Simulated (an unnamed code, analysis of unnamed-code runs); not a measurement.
# MgO (Fm-3m): V_Mg, q = 0

Aim: the structure, spin and electronic states of V_Mg in MgO (Fm-3m) with charge 0. The model is a cell of 54 host atoms with 1 Mg taken out.

Calculated with the unnamed code; plane-wave PAW DFT, PBEsol; relaxation and single points of a defect supercell.

**1. Set-up**

The cell holds 53 atoms: 26 Mg and 27 O. Its edges and angles: a = 8.941 Å, b = 8.941 Å, c = 8.941 Å, α = 60.0°, β = 60.0°, γ = 60.0°. It derives from MgO (space group Fm-3m). Nearest the centre at fractional (0.667, 0.667, 0.333): O28 at 2.11 Å, O32 at 2.11 Å, O44 at 2.11 Å, O34 at 2.11 Å, O50 at 2.11 Å, O46 at 2.11 Å, Mg45 at 2.98 Å, Mg47 at 2.98 Å.

As a file:

```xyz
53
Lattice="0.0000 6.3223 6.3223 6.3223 0.0000 6.3223 6.3223 6.3223 0.0000" Properties=species:S:1:pos:R:3 pbc="T T T"
Mg    0.0000    0.0000    0.0000
O     2.1074    2.1074    2.1074
Mg    2.1074    2.1074    0.0000
O     4.2149    4.2149    2.1074
Mg    4.2149    4.2149    0.0000
O     6.3223    6.3223    2.1074
Mg    2.1074    0.0000    2.1074
O     4.2149    2.1074    4.2149
Mg    4.2149    2.1074    2.1074
O     6.3223    4.2149    4.2149
Mg    6.3223    4.2149    2.1074
O     8.4297    6.3223    4.2149
Mg    4.2149    0.0000    4.2149
O     6.3223    2.1074    6.3223
Mg    6.3223    2.1074    4.2149
O     8.4297    4.2149    6.3223
Mg    8.4297    4.2149    4.2149
O    10.5372    6.3223    6.3223
Mg    0.0000    2.1074    2.1074
O     2.1074    4.2149    4.2149
Mg    2.1074    4.2149    2.1074
O     4.2149    6.3223    4.2149
Mg    4.2149    6.3223    2.1074
O     6.3223    8.4297    4.2149
Mg    2.1074    2.1074    4.2149
O     4.2149    4.2149    6.3223
Mg    4.2149    4.2149    4.2149
O     6.3223    6.3223    6.3223
Mg    6.3223    6.3223    4.2149
O     8.4297    8.4297    6.3223
Mg    4.2149    2.1074    6.3223
O     6.3223    4.2149    8.4297
Mg    6.3223    4.2149    6.3223
O     8.4297    6.3223    8.4297
Mg    8.4297    6.3223    6.3223
O    10.5372    8.4297    8.4297
Mg    0.0000    4.2149    4.2149
O     2.1074    6.3223    6.3223
Mg    2.1074    6.3223    4.2149
O     4.2149    8.4297    6.3223
Mg    4.2149    8.4297    4.2149
O     6.3223   10.5372    6.3223
Mg    2.1074    4.2149    6.3223
O     4.2149    6.3223    8.4297
Mg    4.2149    6.3223    6.3223
O     6.3223    8.4297    8.4297
Mg    6.3223    8.4297    6.3223
O     8.4297   10.5372    8.4297
Mg    4.2149    4.2149    8.4297
O     6.3223    6.3223   10.5372
O     8.4297    8.4297   10.5372
Mg    8.4297    8.4297    8.4297
O    10.5372   10.5372   10.5372
```

Screening for the image-charge correction: ε∞ = 3.24, ε0 = 10.37, from a response run on this crystal (DFPT, PBEsol) at that run's own cell.

The cell's shortest repeat is 8.9 Å.

**2. Relaxing the atoms, PBEsol**

Random displacements of about 0.05 Å break the site symmetry at the start, so that the relaxation can reach a distorted minimum if there is one. Forces are taken at the zone centre alone.

Input file q0.relax_smeared/input.yaml:

```yaml
crystal:
  lattice:
    - [0.0, 2.10743285, 2.10743285]
    - [2.10743285, 0.0, 2.10743285]
    - [2.10743285, 2.10743285, 0.0]
  atoms:
    - { symbol: Mg, position: [0.0, 0.0, 0.0] }
    - { symbol: O, position: [0.5, 0.5, 0.5] }
  supercell: [3, 3, 3]
  defects: [{ vacancy: 50 }]
basis:
  ecutwfc: 420
  xc_grid: 2
hamiltonian:
  xc: pbesol
  pseudopotentials: { kind: paw, paw: { folder: soft_1 }, xc_functional: pbe }
kpoints:
  mp_grid: { grid: [1, 1, 1] }
scf:
  occupations: { method: fermi_dirac, width: 0.01 }
  max_iter: 80
output:
  forces: true
  charged_corrections: { epsilon: 3.24, static_epsilon: 10.37 }
relax:
  f_tol: 0.01
  max_steps: 80
  random_displacement: { amplitude: 0.05, seed: 5109 }
checkpoint:
  write: "../q0.relax_smeared.run"
  compress: false
  write_wavefunctions: true
  write_every: 100000
```

Run with:

```
> dft run input.yaml --threads 4 --pin off --max-ram 7536MiB --backend cpu --events-out ev --progress --plain --runs-dir out
```

Numbers of over 12 decimals in the logs are rounded to 6 here.

The log of the run:

```text
[... repeated set-up lines and file paths are left out, and long positions are rounded to six places ...]
Engine: dft, aarch64-unknown-linux-gnu
Pseudopotentials: kind: paw
Pseudopotential: Mg, paw, valence charge 10, recommended cutoff 420 eV (normal), soft_1/Mg.paw
Pseudopotential: O, paw, valence charge 6, recommended cutoff 420 eV (normal), soft_1/O.paw
Functional definition: PBEsol
  exchange = pbesol_x
  correlation = pbesol_c
Crystal: 53 atoms, lattice volume = 505.423 Å³
Basis set: ecut = 420 eV, 9841 PW (Γ), exchange–correlation on 120×120×120 points (8 copies of the dense FFT grid, shifted against one another)
Bands: 264, of which v1, the nominal top of the filled ones, is band 211 counted from 1 (210 counted from 0)
Symmetry: 1 space group operations
k-points: 1
Non-local potential: Mg, projectors of the file, l = 0: 3, l = 1: 2, l = 2: 1
Non-local potential: O, projectors of the file, l = 0: 2, l = 1: 2, l = 2: 1
PAW form: soft (Blöchl's): semilocal exchange-correlation on the pseudo side does not see the compensation charge
PAW frozen core: Mg, regenerated for the run's functional, and the local potential with it (the file was generated under x = pbe(κ = 0.804, μ = 0.219515), c = pbe(β = 0.066725))
PAW frozen core: O, regenerated for the run's functional, and the local potential with it (the file was generated under x = pbe(κ = 0.804, μ = 0.219515), c = pbe(β = 0.066725))
PAW one-centre angular grid: Mg, 110 points (default); XC on 64 Gauss nodes
PAW one-centre angular grid: O, 110 points (default); XC on 64 Gauss nodes
Initial density: superposition of atomic densities (chi_scale 0.1, normalization cell, long waves kept (reshape's long-wave potential 0.28 eV rms))
Initial wavefunctions: pseudopotential atomic-orbital guess
Functional: x = pbesol(κ = 0.804, μ = 0.123457), c = pbesol(β = 0.046)
SCF iter   1: F=—  HF=-64925.915052 eV  |F-HF|=—  |Δ(HF+E_count)|=         —  Δρ=7.73e-2  dr2=2.03e1  ethr=3.10e-3  ⟨swp⟩=6.0  Hψ=1103  notcnv=0  defer=3
preconditioner: auto → Resta (q_TF=auto, 2.647 Å⁻¹)  ε∞=3.5  [insulator: Δε(μ)=0.126 eV  Ē_g=15.265 eV  σ=0.010 eV  W_gap=1.00  n_scr=168 (ndim 8)  ℏωp=24.2 eV  f_vac=0.002  D(μ)=0.74/eV (n_scr^D=0)  ε∞_Penn≈3.5]
SCF iter   2: F=—  HF=-64924.282001 eV  |F-HF|=—  |Δ(HF+E_count)|=    1.63e0  Δρ=4.78e-2  dr2=1.06e1  ethr=3.10e-3  ⟨swp⟩=3.0  Hψ=499  notcnv=0  defer=43
SCF iter   3: F=—  HF=-64924.559729 eV  |F-HF|=—  |Δ(HF+E_count)|=   2.78e-1  Δρ=4.01e-2  dr2=9.59e0  ethr=2.51e-3  ⟨swp⟩=2.0  Hψ=313  notcnv=0  defer=43
SCF iter   4: F=—  HF=-64924.632377 eV  |F-HF|=—  |Δ(HF+E_count)|=   7.26e-2  Δρ=3.20e-2  dr2=5.43e0  ethr=2.27e-3  ⟨swp⟩=2.0  Hψ=230  notcnv=0  defer=43
SCF iter   5: F=—  HF=-64924.466678 eV  |F-HF|=—  |Δ(HF+E_count)|=   1.66e-1  Δρ=2.35e-2  dr2=2.81e0  ethr=1.29e-3  ⟨swp⟩=1.0  Hψ=304  notcnv=0  defer=43
SCF iter   6: F=—  HF=-64924.362656 eV  |F-HF|=—  |Δ(HF+E_count)|=   1.04e-1  Δρ=1.46e-2  dr2=1.23e0  ethr=6.65e-4  ⟨swp⟩=1.0  Hψ=221  notcnv=0  defer=43
SCF iter   7: F=—  HF=-64924.311301 eV  |F-HF|=—  |Δ(HF+E_count)|=   5.14e-2  Δρ=1.05e-2  dr2=5.53e-1  ethr=2.92e-4  ⟨swp⟩=2.0  Hψ=224  notcnv=0  defer=43
SCF iter   8: F=—  HF=-64924.304606 eV  |F-HF|=—  |Δ(HF+E_count)|=   6.70e-3  Δρ=8.39e-3  dr2=3.67e-1  ethr=1.31e-4  ⟨swp⟩=1.0  Hψ=304  notcnv=0  defer=43
SCF iter   9: F=—  HF=-64924.301391 eV  |F-HF|=—  |Δ(HF+E_count)|=   3.21e-3  Δρ=7.56e-3  dr2=3.55e-1  ethr=8.70e-5  ⟨swp⟩=1.0  Hψ=221  notcnv=0  defer=43
SCF iter  10: F=—  HF=-64924.298321 eV  |F-HF|=—  |Δ(HF+E_count)|=   3.07e-3  Δρ=3.11e-3  dr2=5.53e-2  ethr=8.42e-5  ⟨swp⟩=1.0  Hψ=221  notcnv=0  defer=43
SCF iter  11: F=—  HF=-64924.298216 eV  |F-HF|=—  |Δ(HF+E_count)|=   1.05e-4  Δρ=3.35e-3  dr2=6.27e-2  ethr=1.31e-5  ⟨swp⟩=1.0  Hψ=221  notcnv=0  defer=43
SCF iter  12: F=—  HF=-64924.297387 eV  |F-HF|=—  |Δ(HF+E_count)|=   8.29e-4  Δρ=1.29e-3  dr2=1.04e-2  ethr=1.31e-5  ⟨swp⟩=1.0  Hψ=221  notcnv=0  defer=43
SCF iter  13: F=—  HF=-64924.297309 eV  |F-HF|=—  |Δ(HF+E_count)|=   7.78e-5  Δρ=1.14e-3  dr2=1.00e-2  ethr=2.46e-6  ⟨swp⟩=2.0  Hψ=222  notcnv=0  defer=43
SCF iter  14: F=—  HF=-64924.297243 eV  |F-HF|=—  |Δ(HF+E_count)|=   6.63e-5  Δρ=6.53e-4  dr2=3.34e-3  ethr=2.38e-6  ⟨swp⟩=1.0  Hψ=221  notcnv=0  defer=43
SCF iter  15: F=—  HF=-64924.297215 eV  |F-HF|=—  |Δ(HF+E_count)|=   2.78e-5  Δρ=3.02e-4  dr2=7.51e-4  ethr=7.91e-7  ⟨swp⟩=1.0  Hψ=221  notcnv=0  defer=43
SCF iter  16: F=—  HF=-64924.296316 eV  |F-HF|=—  |Δ(HF+E_count)|=   8.99e-4  Δρ=1.92e-4  dr2=2.78e-4  ethr=1.78e-7  ⟨swp⟩=1.0  Hψ=221  notcnv=0  defer=43
SCF iter  17: F=—  HF=-64924.296309 eV  |F-HF|=—  |Δ(HF+E_count)|=   6.63e-6  Δρ=2.10e-4  dr2=3.65e-4  ethr=6.59e-8  ⟨swp⟩=1.0  Hψ=221  notcnv=0  defer=43
SCF iter  18: F=—  HF=-64924.296303 eV  |F-HF|=—  |Δ(HF+E_count)|=   5.86e-6  Δρ=1.21e-4  dr2=1.18e-4  ethr=6.59e-8  ⟨swp⟩=1.0  Hψ=221  notcnv=0  defer=43
SCF iter  19: F=—  HF=-64924.296302 eV  |F-HF|=—  |Δ(HF+E_count)|=   1.07e-6  Δρ=7.33e-5  dr2=4.03e-5  ethr=2.79e-8  ⟨swp⟩=1.0  Hψ=221  notcnv=0  defer=43
SCF iter  20: F=—  HF=-64924.296302 eV  |F-HF|=—  |Δ(HF+E_count)|=   4.65e-7  Δρ=6.28e-5  dr2=2.94e-5  ethr=9.56e-9  ⟨swp⟩=1.0  Hψ=221  notcnv=0  defer=43
SCF iter  21: F=—  HF=-64924.296301 eV  |F-HF|=—  |Δ(HF+E_count)|=   3.13e-7  Δρ=4.55e-5  dr2=1.77e-5  ethr=6.97e-9  ⟨swp⟩=1.0  Hψ=221  notcnv=0  defer=43
SCF iter  22: F=—  HF=-64924.296301 eV  |F-HF|=—  |Δ(HF+E_count)|=   4.83e-8  Δρ=3.31e-5  dr2=9.36e-6  ethr=4.19e-9  ⟨swp⟩=1.0  Hψ=221  notcnv=0  defer=43
SCF iter  23: F=—  HF=-64924.296301 eV  |F-HF|=—  |Δ(HF+E_count)|=   6.28e-8  Δρ=2.96e-5  dr2=7.68e-6  ethr=2.22e-9  ⟨swp⟩=1.0  Hψ=221  notcnv=0  defer=43
SCF iter  24: F=—  HF=-64924.296301 eV  |F-HF|=—  |Δ(HF+E_count)|=   1.05e-7  Δρ=2.31e-5  dr2=4.55e-6  ethr=1.82e-9  ⟨swp⟩=1.0  Hψ=221  notcnv=0  defer=43
SCF iter  25: F=-64924.296299 eV  HF=-64924.296301 eV  |F-HF|=1.81e-6  |Δ(HF+E_count)|=   5.84e-8  Δρ=1.57e-5  dr2=1.99e-6  ethr=5.92e-10  ⟨swp⟩=2.0  Hψ=570  notcnv=0
SCF 1 converged in 25 iterations: F = -64924.296299 eV  dr2 = 1.99e-6
  greatest PAW one-centre occupation: 1.000 electrons in one spin orbital (limit 2), on the Mg atom at site 4 (counted from 0), in its partial waves of l = 0
relax step   1: F+E_penalty+E_count = -64924.29629917 eV  Δ(F+E_penalty+E_count) = +0.000e0 eV  max|allowed force component| = 1.666e0 eV/Å  Δτ_max = 0.0000 Å  (25 SCF iters, dr2 threshold 2.50e-6 eV, accepted)
[... the SCF cycles and remarks between the steps are left out from here to the last step ...]
relax step   2: F+E_penalty+E_count = -64925.34193547 eV  Δ(F+E_penalty+E_count) = -1.046e0 eV  max|allowed force component| = 7.336e-1 eV/Å  Δτ_max = 0.1065 Å  (11 SCF iters, dr2 threshold 1.00e-4 eV, accepted)
relax step   3: F+E_penalty+E_count = -64925.77147430 eV  Δ(F+E_penalty+E_count) = -4.295e-1 eV  max|allowed force component| = 1.245e-1 eV/Å  Δτ_max = 0.0786 Å  (8 SCF iters, dr2 threshold 3.36e-5 eV, accepted)
relax step   4: F+E_penalty+E_count = -64925.77426775 eV  Δ(F+E_penalty+E_count) = -2.793e-3 eV  max|allowed force component| = 7.761e-3 eV/Å  Δτ_max = 0.0063 Å  (8 SCF iters, dr2 threshold 9.68e-7 eV, accepted)
iter 1 solved again at ethr=5.38e-11 eV; its pass at ethr=3.10e-3 eV (dr2=2.27e-7 eV) is discarded
SCF iter   1: F=—  HF=-64925.774577 eV  |F-HF|=—  |Δ(HF+E_count)|=         —  Δρ=5.30e-6  dr2=2.24e-7  ethr=5.38e-11  ⟨swp⟩=1.0  Hψ=734  notcnv=0  defer=43
SCF iter   2: F=—  HF=-64925.774268 eV  |F-HF|=—  |Δ(HF+E_count)|=   3.09e-4  Δρ=2.15e-6  dr2=2.56e-8  ethr=2.37e-11  ⟨swp⟩=2.0  Hψ=905  notcnv=0
iter 3 did not close the SCF: its close was put off for the readings that it lacked (scf_convergence_deferred on its scf_iter line)
SCF iter   3: F=-64925.774268 eV  HF=-64925.774268 eV  |F-HF|=1.31e-8  |Δ(HF+E_count)|=   1.06e-9  Δρ=1.39e-6  dr2=1.51e-8  ethr=6.06e-12  ⟨swp⟩=1.0  Hψ=221  notcnv=0  defer=43
iter 4 did not close the SCF: its close was put off for the readings that it lacked (scf_convergence_deferred on its scf_iter line)
SCF iter   4: F=-64925.774268 eV  HF=-64925.774268 eV  |F-HF|=3.81e-9  |Δ(HF+E_count)|=  5.46e-10  Δρ=1.37e-6  dr2=5.00e-9  ethr=3.59e-12  ⟨swp⟩=2.0  Hψ=305  notcnv=0  defer=43
iter 5 did not close the SCF: its close was put off for the readings that it lacked (scf_convergence_deferred on its scf_iter line)
SCF iter   5: F=-64925.774268 eV  HF=-64925.774268 eV  |F-HF|=2.18e-10  |Δ(HF+E_count)|=  4.22e-10  Δρ=2.89e-7  dr2=2.89e-10  ethr=1.18e-12  ⟨swp⟩=1.0  Hψ=221  notcnv=0  defer=43
SCF iter   6: F=-64925.774268 eV  HF=-64925.774268 eV  |F-HF|=8.00e-11  |Δ(HF+E_count)|=  7.28e-12  Δρ=1.38e-7  dr2=9.40e-11  ethr=1.00e-12  ⟨swp⟩=1.0  Hψ=489  notcnv=0
SCF 5 converged in 6 iterations: F = -64925.774268 eV  dr2 = 9.40e-11
relax step   5: F+E_penalty+E_count = -64925.77426794 eV  Δ(F+E_penalty+E_count) = -1.906e-7 eV  max|allowed force component| = 7.466e-3 eV/Å  Δτ_max = 0.0000 Å  (6 SCF iters, accepted)
NSCF: frozen V_eff on 1 k-points
the band table was solved once a step of the walk had ended and its energy, with any forces and stress, was formed, with the checks that follow a solve (1021 applications of the Hamiltonian). They found nothing against the state; [...]
SCF converged after 6 iterations
Free energy (F): -64925.774268 eV
Harris-Foulkes:  -64925.774268 eV  (|F-HF|=8.00e-11)
Internal energy: -64925.736046 eV  (E = F + TS)
E sigma→0 (E₀):  -64925.755157 eV
Entropy (-TS):   -0.038222 eV (-0.721 meV/atom)
Fermi energy:    7.633446 eV
--- Per-component energies (eV) ---
  E_band       = -7785.540748
  E_kinetic    = 6476.508686
  E_local      = -45463.985370  (includes V_loc(G=0)·N_el)
  E_nonlocal   = 6494.435279
  E_hartree    = 15179.930058
  E_xc         = -2648.668266
  E_vxc        = -3411.050136  (∫ρ·V_xc dr)
  E_paw        = -11761.643510  (= ΣΔE_a)
  E_vpaw       = -2241.329085  (= ΣTr[D̂ρ^β])
  E_aug_tail   = 0.019657  (compensation charges beyond the density's cutoff)
  E_ewald      = -33204.815774
  E_core_change = 2.483194  (= ΣΔE_core)
  E_smearing   = -0.038222  (= −TS)
  E_closure    = 0.000000  (closes the sum)
  Σ components = -64925.774268   (vs F -64925.774268, Δ=0.00e0)
--- Forces (eV/Å), atoms counted from 1 ---
  atom   1  Mg    -0.00080127     0.00132514    -0.00026029
  atom   2  O      0.00077891    -0.00115125     0.00077090
  [... 25 atoms left out ...]
  atom  28  O     -0.00088156     0.00024509    -0.00148859
  [... 3 atoms left out ...]
  atom  32  O     -0.00046865    -0.00051473     0.00032351
  [... 1 atom left out ...]
  atom  34  O      0.00038956     0.00032658     0.00035153
  atom  35  Mg     0.00501153    -0.00113242    -0.00220039
  [... 8 atoms left out ...]
  atom  44  O      0.00086426     0.00028309    -0.00093928
  atom  45  Mg    -0.00236670    -0.00078776    -0.00508913
  atom  46  O     -0.00058857     0.00196763    -0.00027551
  atom  47  Mg     0.00002983     0.00362405    -0.00256272
  [... 2 atoms left out ...]
  atom  50  O     -0.00018018    -0.00013681     0.00240040
  [... 1 atom left out ...]
  atom  52  Mg     0.00409562     0.00221077     0.00013062
  [... 1 atom left out ...]
  max |Σ_I F_I| component: 8.89e-7 eV/Å
--- Band table (eV) ---
  k-point 0: bands = ["-64.4752", "-64.4750", "-64.4725", "-64.4723", [... 256 left out ...] "19.8990", "19.9300", "19.9302", "19.9304"]
--- Relaxed structure (5 steps of the walk, 5 accepted, 0 SCFs on fresh bases) ---
  F+E_penalty+E_count = -64925.77426794 eV   max|allowed force component| = 7.466e-3 eV/Å
  atoms:
    - { symbol: Mg, position: [0.001119, 0.001420, -0.001626] }
    - { symbol: O, position: [0.166576, 0.166823, 0.166434] }
    [... 25 atoms left out ...]
    - { symbol: O, position: [0.490077, 0.490335, 0.509442] }
    [... 3 atoms left out ...]
    - { symbol: O, position: [0.490069, 0.843336, 0.156447] }
    [... 1 atom left out ...]
    - { symbol: O, position: [0.490064, 0.843340, 0.509441] }
    - { symbol: Mg, position: [0.340055, 0.666810, 0.659470] }
    [... 8 atoms left out ...]
    - { symbol: O, position: [0.843083, 0.490320, 0.156432] }
    - { symbol: Mg, position: [0.666593, 0.340300, 0.332937] }
    - { symbol: O, position: [0.843051, 0.490350, 0.509436] }
    - { symbol: Mg, position: [0.666561, 0.340302, 0.659476] }
    [... 2 atoms left out ...]
    - { symbol: O, position: [0.843050, 0.843320, 0.156458] }
    [... 1 atom left out ...]
    - { symbol: Mg, position: [0.666582, 0.666823, 0.659475] }
    [... 1 atom left out ...]
```

Elapsed: 35 s, on 4 threads of Arm Neoverse N1, shared host; peak memory 0.72 GiB; 2.1 min of CPU time.

Step by step:

```
step  energy less that of the first step (eV)  largest force component (eV/Å)
   1                                   0.0000                          1.6660
   2                                  -1.0456                          0.7336
   3                                  -1.4752                          0.1245
   4                                  -1.4780                          0.0078
   5                                  -1.4780                          0.0075
```

The atoms that moved most (Å, from the sites as typed, ahead of the random displacement, the mean shift of all atoms taken out):

```
atom      dx      dy      dz  length
 O44  -0.125   0.000   0.000   0.125
 O34   0.124   0.000   0.000   0.124
 O32   0.000  -0.124   0.000   0.124
 O28   0.000   0.000  -0.124   0.124
 O46   0.000   0.124   0.000   0.124
 O50   0.000   0.000   0.124   0.124
 Mg9   0.043  -0.043   0.000   0.061
Mg49   0.043   0.043   0.000   0.061
```

The largest force component ends at 0.0075 eV/Å, within the tolerance of 0.01 eV/Å. The energy fell by 1.48 eV, counted from the randomly displaced start.

Neighbours of the ideal centre at the end:

```
atom  distance (Å)
 O46         2.229
 O34         2.230
 O28         2.231
 O50         2.232
 O44         2.233
 O32         2.235
Mg52         2.916
Mg47         2.917
Mg15         2.918
 Mg9         2.918
Mg35         2.918
Mg39         2.919
Mg45         2.920
Mg13         2.921
Mg21         2.921
Mg33         2.921
```

(Continued in part 2 of 2.)

[Logs are printed without paths, hosts, clocks, repeated set-up lines and the standing remarks that a program may print on its own settings, such as how far it seeks lower states.]

[Hosts, paths, dates, database ids (printed as entryN), source tags and the programs' standing remarks are cut or masked in the printed files.]

[A defect's name tells the site on which it was built; relaxed atoms can leave that site.]

[For some hosts the program warned that the k-mesh of the response run may be too coarse for force constants and the static dielectric constant; such warnings are not shown here.]
